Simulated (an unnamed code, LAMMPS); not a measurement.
**Structural relaxation of water on Al(110), from a frame at 300 K (167 atoms)**

Wanted: the relaxed structure of water on Al(110), from a frame at 300 K (167 atoms) and its electronic structure.

Method: Kohn-Sham DFT, PBE+D3(BJ), PAW (set soft_2), plane waves, in the unnamed code.

## 1. Set-up

The cell holds 167 atoms: 80 Al, 29 O and 58 H. Cell: a = 16.200 Å, b = 14.319 Å, c = 19.347 Å, α = 90.0°, β = 90.0°, γ = 90.0°. It derives from Al (Al(110), 4 layers of 4 x 5 atoms, a = 4.05 A). 29 H2O placed at random, at 0.997 g/cm³, on a fixed slab of Al(110), 4 layers of 4 x 5 atoms, a = 4.05 Å, under 10 Å of vacuum; overlaps pushed apart, then 10 ps at 400 K with 12-6 metals of Heinz, Vaia, Farmer and Naik (J. Phys. Chem. C 112, 17281 (2008)); SPC/E water (Berendsen, Grigera and Straatsma, J. Phys. Chem. 91, 6269 (1987)). Snapshot after 20 ps at 300 K and fixed volume. Regions: solid, 80 atoms (80 Al); liquid, 87 atoms (29 O and 58 H). Vacuum lies along c.

What the set-up can't give: The network of contacts between molecules at the start is that of the classical potential that made the cell. Sampling is at Γ alone, for a cell whose shortest periodic width is 14 Å.

## 2. The classical run that made the cell

A classical potential supplies the starting structure, since it reaches far longer times than DFT.

This step: classical MD, 12-6 metals of Heinz, Vaia, Farmer and Naik (J. Phys. Chem. C 112, 17281 (2008)); SPC/E water (Berendsen, Grigera and Straatsma, J. Phys. Chem. 91, 6269 (1987)) (LAMMPS 22 Jul 2025 - Update 4).

in.lmp reads:

```
# water on Al(110)
units real
atom_style full
boundary p p p
bond_style harmonic
angle_style harmonic
dihedral_style opls
improper_style harmonic
special_bonds lj 0 0 0.5 coul 0 0 0.75
read_data data.lmp
group solid id <= 80
group liq subtract all solid
fix hold solid setforce 0 0 0
neigh_modify exclude group solid solid
neigh_modify delay 0 every 1 check yes one 4000
comm_modify cutoff 12.0
timestep 0.5
thermo_style custom step time temp pe press density
compute tl liq temp
thermo_modify temp tl
thermo_modify norm yes
# push overlapping molecules apart
pair_style soft 2.6
pair_coeff * * 0.0
variable a equal ramp(1,60)
fix ad all adapt 1 pair soft a * * v_a
velocity liq create 400 76514 mom yes dist gaussian
fix lim liq nve/limit 0.03
fix lan liq langevin 400 400 50 76515 zero yes
thermo 1000
run 3000 post no
unfix ad
pair_style lj/cut/coul/long 9.0
pair_modify mix arithmetic
# [... 22 lines left out ...]
compute msd liq msd com yes
thermo 5000
fix md liq nvt temp 300 300 100
run 20000 post no
print "== T300: mean square displacement over the hold $(c_msd[4]:%.2f) A^2"
unfix md
uncompute msd
write_dump all custom T300.dump id type xs ys zs modify sort id
```

The run is started by

```console
lmp -in in.lmp -log none -nocite
```

Numbers of over 12 decimals in the logs are rounded to 6 here.

Output:

```text
LAMMPS (22 Jul 2025 - Update 4)
Reading data file ...
  orthogonal box = (0 0 0) to (16.2 14.31891 19.3468)
  167 atoms
  orthogonal box = (0 0 0) to (16.2 14.31891 19.3468)
  58 bonds
  29 angles
WARNING: Temperature for thermo pressure is not for group all
   Step          Time           Temp          PotEng         Press         Density
         0   0              400            0.12411034     1808.4204      0.99198354
      1000   500            393.10578      0.21931577     2836.2047      0.99198354
      2000   1000           380.12718      0.21543853     735.26001      0.99198354
      3000   1500           427.33259      0.20092584     1762.2155      0.99198354
3000 steps with 167 atoms
PPPM initialization ...
  G vector (1/distance) = 0.27903319
  grid = 8 8 9
  estimated relative force accuracy = 6.2084962e-05
[... 21 lines left out ...]
      2000   1000           620.63706     -1.8406974      4451.1975      0.99198354
[... 5 lines left out ...]
10000 steps with 167 atoms
WARNING: Neighbor exclusions used with KSpace solver may give inconsistent Coulombic energies
   Step          Time           Temp          PotEng         Press         Density
[... 4 lines left out ...]
5000 steps with 167 atoms
WARNING: Neighbor exclusions used with KSpace solver may give inconsistent Coulombic energies
   Step          Time           Temp          PotEng         Press         Density
[... 2 lines left out ...]
     25000   24000          289.7186      -2.2148011     -1335.9818      0.99198354
     30000   29000          344.57002     -2.3522624     -724.45407      0.99198354
     35000   34000          236.87487     -2.4254817     -492.7887       0.99198354
     37000   36000          258.33084     -2.3505919     -1553.4242      0.99198354
20000 steps with 167 atoms
== T300: mean square displacement over the hold 3.44 A^2
```

The input also reads data.lmp (atoms, bonds and types; not printed here).

## 3. Single point at the start

A single point comes first, to see the forces before anything moves.

input.yaml reads:

```yaml
crystal:
  lattice:
    - [16.2, 0.0, 0.0]
    - [0.0, 14.31891, 0.0]
    - [0.0, 0.0, 19.3468]
  atoms:
    - { symbol: Al, position: [0.125, 0.1, 0.0] }
    - { symbol: Al, position: [0.375, 0.1, 0.0] }
    - { symbol: Al, position: [0.625, 0.1, 0.0] }
    - { symbol: Al, position: [0.875, 0.1, 0.0] }
    - { symbol: Al, position: [0.125, 0.3, 0.0] }
    - { symbol: Al, position: [0.375, 0.3, 0.0] }
    - { symbol: Al, position: [0.625, 0.3, 0.0] }
    - { symbol: Al, position: [0.875, 0.3, 0.0] }
    - { symbol: Al, position: [0.125, 0.5, 0.0] }
    - { symbol: Al, position: [0.375, 0.5, 0.0] }
    - { symbol: Al, position: [0.625, 0.5, 0.0] }
    - { symbol: Al, position: [0.875, 0.5, 0.0] }
    - { symbol: Al, position: [0.125, 0.7, 0.0] }
    - { symbol: Al, position: [0.375, 0.7, 0.0] }
    - { symbol: Al, position: [0.625, 0.7, 0.0] }
    - { symbol: Al, position: [0.875, 0.7, 0.0] }
    - { symbol: Al, position: [0.125, 0.9, 0.0] }
    - { symbol: Al, position: [0.375, 0.9, 0.0] }
    - { symbol: Al, position: [0.625, 0.9, 0.0] }
    - { symbol: Al, position: [0.875, 0.9, 0.0] }
    - { symbol: Al, position: [0.0, 0.0, 0.07401] }
    - { symbol: Al, position: [0.25, 0.0, 0.07401] }
    - { symbol: Al, position: [0.5, 0.0, 0.07401] }
    - { symbol: Al, position: [0.75, 0.0, 0.07401] }
    - { symbol: Al, position: [0.0, 0.2, 0.07401] }
    - { symbol: Al, position: [0.25, 0.2, 0.07401] }
    - { symbol: Al, position: [0.5, 0.2, 0.07401] }
    - { symbol: Al, position: [0.75, 0.2, 0.07401] }
    - { symbol: Al, position: [0.0, 0.4, 0.07401] }
    - { symbol: Al, position: [0.25, 0.4, 0.07401] }
    - { symbol: Al, position: [0.5, 0.4, 0.07401] }
    - { symbol: Al, position: [0.75, 0.4, 0.07401] }
    [... 129 atom lines left out ...]
    - { symbol: O, position: [0.48162, 0.72293, 0.38913] }
    - { symbol: H, position: [0.46182, 0.78873, 0.39409] }
    - { symbol: H, position: [0.53994, 0.72301, 0.37219] }
    - { symbol: O, position: [0.67377, 0.09304, 0.35676] }
    - { symbol: H, position: [0.67507, 0.02465, 0.36714] }
    - { symbol: H, position: [0.72692, 0.12225, 0.37173] }
kpoints:
  mp_grid: { grid: [1, 1, 1] }
hamiltonian:
  xc: pbe
  dispersion: d3bj
scf:
  occupations: { method: fermi_dirac, width: 0.025 }
output:
  forces: true
  populations: true
  dos:
    method: { smearing: { sigma: 0.15 } }
    de: 0.1
    projected:
      site_lists:
        Al: [Al]
        H: [H]
        O: [O]
        solid: [0, 1, 2, 3, 4, 5, 6, 7, 8, 9, 10, 11, 12, 13, 14, 15, 16, 17, 18, 19, 20, 21, 22, 23, 24, 25, 26, 27, 28, 29, 30, 31, 32, 33, 34, 35, 36, 37, 38, 39, 40, 41, 42, 43, 44, 45, 46, 47, 48, 49, 50, 51, 52, 53, 54, 55, 56, 57, 58, 59, 60, 61, 62, 63, 64, 65, 66, 67, 68, 69, 70, 71, 72, 73, 74, 75, 76, 77, 78, 79]
  eigenvalues: true
```

The run is started by

```console
dft run input.yaml --threads 4 --pin off --max-ram 8192MiB --backend cpu --events-out ev --progress --plain --runs-dir out
```

Output:

```text
Engine: dft, x86_64-unknown-linux-gnu
Pseudopotentials: kind: paw
Pseudopotential: Al, paw, valence charge 3, recommended cutoff 420 eV (normal), Al.paw
Pseudopotential: O, paw, valence charge 6, recommended cutoff 420 eV (normal), O.paw
Pseudopotential: H, paw, valence charge 1, recommended cutoff 420 eV (normal), H.paw
Functional definition: PBE
  parameter kappa = 0.804
  parameter beta = 0.066725
  exchange = pbe_x(kappa = kappa, mu = beta*pi^2/3)
  correlation = pbe_c(beta = beta)
Crystal: 167 atoms, lattice volume = 4487.806 Å³
Basis set: ecut = 420 eV, 87697 PW (Γ), exchange–correlation on 240×192×270 points (8 copies of the dense FFT grid, shifted against one another)
Bands: 403, of which v1, the nominal top of the filled ones, is band 236 counted from 1 (235 counted from 0)
Symmetry: 1 space group operations
Space group: P1 (ITA 1), of the structure as read, at distance tolerance 1.6e-4 Å
k-points: 1
Non-local potential: Al, projectors of the file, l = 0: 2, l = 1: 2, l = 2: 1
Non-local potential: O, projectors of the file, l = 0: 2, l = 1: 2, l = 2: 1
Non-local potential: H, projectors of the file, l = 0: 2, l = 1: 1
PAW form: soft (Blöchl's): semilocal exchange-correlation on the pseudo side does not see the compensation charge
PAW one-centre angular grid: Al, 110 points (default); XC on 64 Gauss nodes
PAW one-centre angular grid: O, 110 points (default); XC on 64 Gauss nodes
PAW one-centre angular grid: H, 110 points (default); XC on 64 Gauss nodes
Initial density: superposition of atomic densities (neutral atoms: chi_scale 0, normalization atom), corrected by the library's trained network
Initial wavefunctions: pseudopotential atomic-orbital guess
Functional: x = pbe(κ = 0.804, μ = 0.219515), c = pbe(β = 0.066725)
SCF iter   1: F=—  HF=-60377.147873 eV  |F-HF|=—  |Δ(HF+E_count)|=         —  Δρ=2.85e-3  dr2=1.05e0  ethr=1.77e-3  ⟨swp⟩=8.0  Hψ=2158  notcnv=0  defer=94
preconditioner: auto → LDOS  [metal: Δε(μ)=0.118 eV  Ē_g=8.414 eV  σ=0.025 eV  W_gap=0.50  n_scr=502 (ndim 8)  ℏωp=11.3 eV  f_vac=0.441  D(μ)=101.74/eV (n_scr^D=626)  β→1.0]
SCF iter   2: F=—  HF=-60376.997516 eV  |F-HF|=—  |Δ(HF+E_count)|=   1.50e-1  Δρ=1.86e-3  dr2=2.00e-1  ethr=2.22e-4  ⟨swp⟩=3.0  Hψ=698  notcnv=0  defer=141
SCF iter   3: F=—  HF=-60376.988103 eV  |F-HF|=—  |Δ(HF+E_count)|=   9.41e-3  Δρ=1.45e-3  dr2=1.24e-1  ethr=4.25e-5  ⟨swp⟩=3.0  Hψ=526  notcnv=0  defer=141
SCF iter   4: F=—  HF=-60376.970314 eV  |F-HF|=—  |Δ(HF+E_count)|=   1.78e-2  Δρ=3.99e-4  dr2=4.21e-2  ethr=2.63e-5  ⟨swp⟩=2.0  Hψ=436  notcnv=0  defer=141
SCF iter   5: F=—  HF=-60376.967077 eV  |F-HF|=—  |Δ(HF+E_count)|=   3.24e-3  Δρ=2.78e-4  dr2=1.49e-2  ethr=8.92e-6  ⟨swp⟩=2.0  Hψ=459  notcnv=0  defer=141
SCF iter   6: F=—  HF=-60376.966219 eV  |F-HF|=—  |Δ(HF+E_count)|=   8.58e-4  Δρ=1.76e-4  dr2=4.36e-3  ethr=3.15e-6  ⟨swp⟩=2.0  Hψ=478  notcnv=0  defer=141
SCF iter   7: F=—  HF=-60376.965838 eV  |F-HF|=—  |Δ(HF+E_count)|=   3.81e-4  Δρ=7.01e-5  dr2=1.09e-3  ethr=9.23e-7  ⟨swp⟩=2.0  Hψ=609  notcnv=0  defer=141
SCF iter   8: F=—  HF=-60376.965850 eV  |F-HF|=—  |Δ(HF+E_count)|=   1.19e-5  Δρ=3.91e-5  dr2=3.26e-4  ethr=2.30e-7  ⟨swp⟩=2.0  Hψ=471  notcnv=0  defer=141
SCF iter   9: F=—  HF=-60376.965864 eV  |F-HF|=—  |Δ(HF+E_count)|=   1.44e-5  Δρ=2.56e-5  dr2=1.25e-4  ethr=6.91e-8  ⟨swp⟩=2.0  Hψ=427  notcnv=0  defer=141
SCF iter  10: F=—  HF=-60376.965876 eV  |F-HF|=—  |Δ(HF+E_count)|=   1.17e-5  Δρ=1.82e-5  dr2=3.71e-5  ethr=2.65e-8  ⟨swp⟩=2.0  Hψ=498  notcnv=0  defer=141
SCF iter  11: F=—  HF=-60376.968045 eV  |F-HF|=—  |Δ(HF+E_count)|=   2.17e-3  Δρ=9.23e-6  dr2=1.05e-5  ethr=7.86e-9  ⟨swp⟩=2.0  Hψ=498  notcnv=0  defer=141
SCF iter  12: F=—  HF=-60376.968047 eV  |F-HF|=—  |Δ(HF+E_count)|=   1.61e-6  Δρ=4.63e-6  dr2=2.30e-6  ethr=2.22e-9  ⟨swp⟩=2.0  Hψ=498  notcnv=0  defer=141
SCF iter  13: F=—  HF=-60376.968047 eV  |F-HF|=—  |Δ(HF+E_count)|=   4.73e-7  Δρ=2.77e-6  dr2=7.31e-7  ethr=4.87e-10  ⟨swp⟩=2.0  Hψ=434  notcnv=0  defer=141
SCF iter  14: F=—  HF=-60376.968048 eV  |F-HF|=—  |Δ(HF+E_count)|=   3.03e-7  Δρ=1.55e-6  dr2=2.31e-7  ethr=1.55e-10  ⟨swp⟩=2.0  Hψ=498  notcnv=0  defer=141
SCF iter  15: F=-60376.968048 eV  HF=-60376.968048 eV  |F-HF|=6.30e-8  |Δ(HF+E_count)|=   8.59e-8  Δρ=7.69e-7  dr2=9.20e-8  ethr=2.12e-11  ⟨swp⟩=27.0  Hψ=3192  notcnv=0
SCF 1 converged in 15 iterations: F = -60376.968048 eV  dr2 = 9.20e-8
  greatest PAW one-centre occupation: 0.867 electrons in one spin orbital (limit 2), on the O atom at site 155 (counted from 0), in its partial waves of l = 0
SCF converged after 15 iterations
Free energy (F): -60376.968048 eV
Harris-Foulkes:  -60376.968048 eV  (|F-HF|=6.30e-8)
Internal energy: -60376.779745 eV  (E = F + TS)
E sigma→0 (E₀):  -60376.873896 eV
Entropy (-TS):   -0.188303 eV (-1.128 meV/atom)
Fermi energy:    0.721204 eV
--- Per-component energies (eV) ---
  E_band       = -3153.164477
  E_kinetic    = 7534.629970
  E_local      = -92810.016254  (includes V_loc(G=0)·N_el)
  E_nonlocal   = 2339.701255
  E_hartree    = 43368.076560
  E_xc         = -5732.037662
  E_vxc        = -5574.604114  (∫ρ·V_xc dr)
  E_paw        = -42010.311502  (= ΣΔE_a)
  E_vpaw       = -1379.022026  (= ΣTr[D̂ρ^β])
  E_aug_tail   = 0.004966  (compensation charges beyond the density's cutoff)
  E_ewald      = 26954.235262
  E_disp       = -21.062339  (pairwise vdW)
  E_smearing   = -0.188303  (= −TS)
  E_closure    = -0.000000  (closes the sum)
  Σ components = -60376.968048   (vs F -60376.968048, Δ=0.00e0)
--- Forces (eV/Å), atoms counted from 1 ---
  atom   1  Al     0.02214816     0.00308265     0.12277008
  atom   2  Al    -0.01355482     0.00949087     0.13679580
  atom   3  Al     0.00267228     0.01971863     0.12412665
  atom   4  Al     0.02324997    -0.02658224     0.12156036
  atom   5  Al    -0.00357309     0.01066916     0.11848298
  atom   6  Al     0.01788889     0.03482997     0.11390473
  atom   7  Al     0.02257540    -0.02080716     0.14134490
  atom   8  Al    -0.00616184     0.01984089     0.10732037
  atom   9  Al     0.01323340    -0.01678504     0.13934136
  atom  10  Al     0.00180275    -0.05516557     0.16233174
  atom  11  Al     0.01128564     0.01317568     0.12839666
  atom  12  Al     0.01054809    -0.01798107     0.13060951
  atom  13  Al     0.02754554     0.01148310     0.15547864
  atom  14  Al     0.00165954     0.02697345     0.14323805
[...]
atom 166  H      0.00326560     1.18104003     0.02375728
  atom 167  H     -0.70188610    -0.91192581     0.19212866
  max |Σ_I F_I| component: 9.24e-5 eV/Å
--- Band table (eV) ---
  k-point 0: bands = ["-22.4048", "-22.1880", "-22.0061", "-21.9334", [... 387 levels ...], "5.9745", "6.0076", "6.0483", "6.0684", "6.0889", "6.1031", "6.1603", "6.1768", "6.1902", "6.2025", "6.2219", "6.2285"]
--- Löwdin populations: 167 sites ---
  site symbol       q [e]
     0     Al      2.9638
     1     Al      2.9665
     2     Al      2.9600
[...]
166      H      0.6051
  spilling = 0.013377 (of n_electrons = 472.000000)
```

Elapsed: 53 s, on 4 threads of Intel Xeon Platinum 8488C (Sapphire Rapids), shared host; peak memory 5.1 GiB.

The run gave:

* free energy: -60376.9680 eV
* free energy per atom: -361.5387 eV/atom
* SCF cycles: 15
* r.m.s. force component: 0.4045 eV/Å
* longest force: 1.554 eV/Å
* Fermi energy: 0.7212 eV
* levels partly filled by over 2 per cent: 6
* spilling of the projection: 0.01338

The r.m.s. force component of 0.40 eV/Å sets the starting point.

Length of the force by element:

| element | coordination | atoms | mean length of the force (eV/Å) | spread | least | most |
| --- | --- | --- | --- | --- | --- | --- |
| Al | all | 80 | 0.264 | 0.226 | 0.0157 | 0.937 |
| H | all | 58 | 0.979 | 0.239 | 0.484 | 1.55 |
| O | all | 29 | 0.618 | 0.285 | 0.124 | 1.17 |

[end of part 1 of 3]

[Logs are printed without paths, hosts, clocks, repeated set-up lines and the standing remarks that a program may print on its own settings, such as how far it seeks lower states.]

[Hosts, paths, dates, database ids (printed as entryN), source tags and the programs' standing remarks are cut or masked in the printed files.]
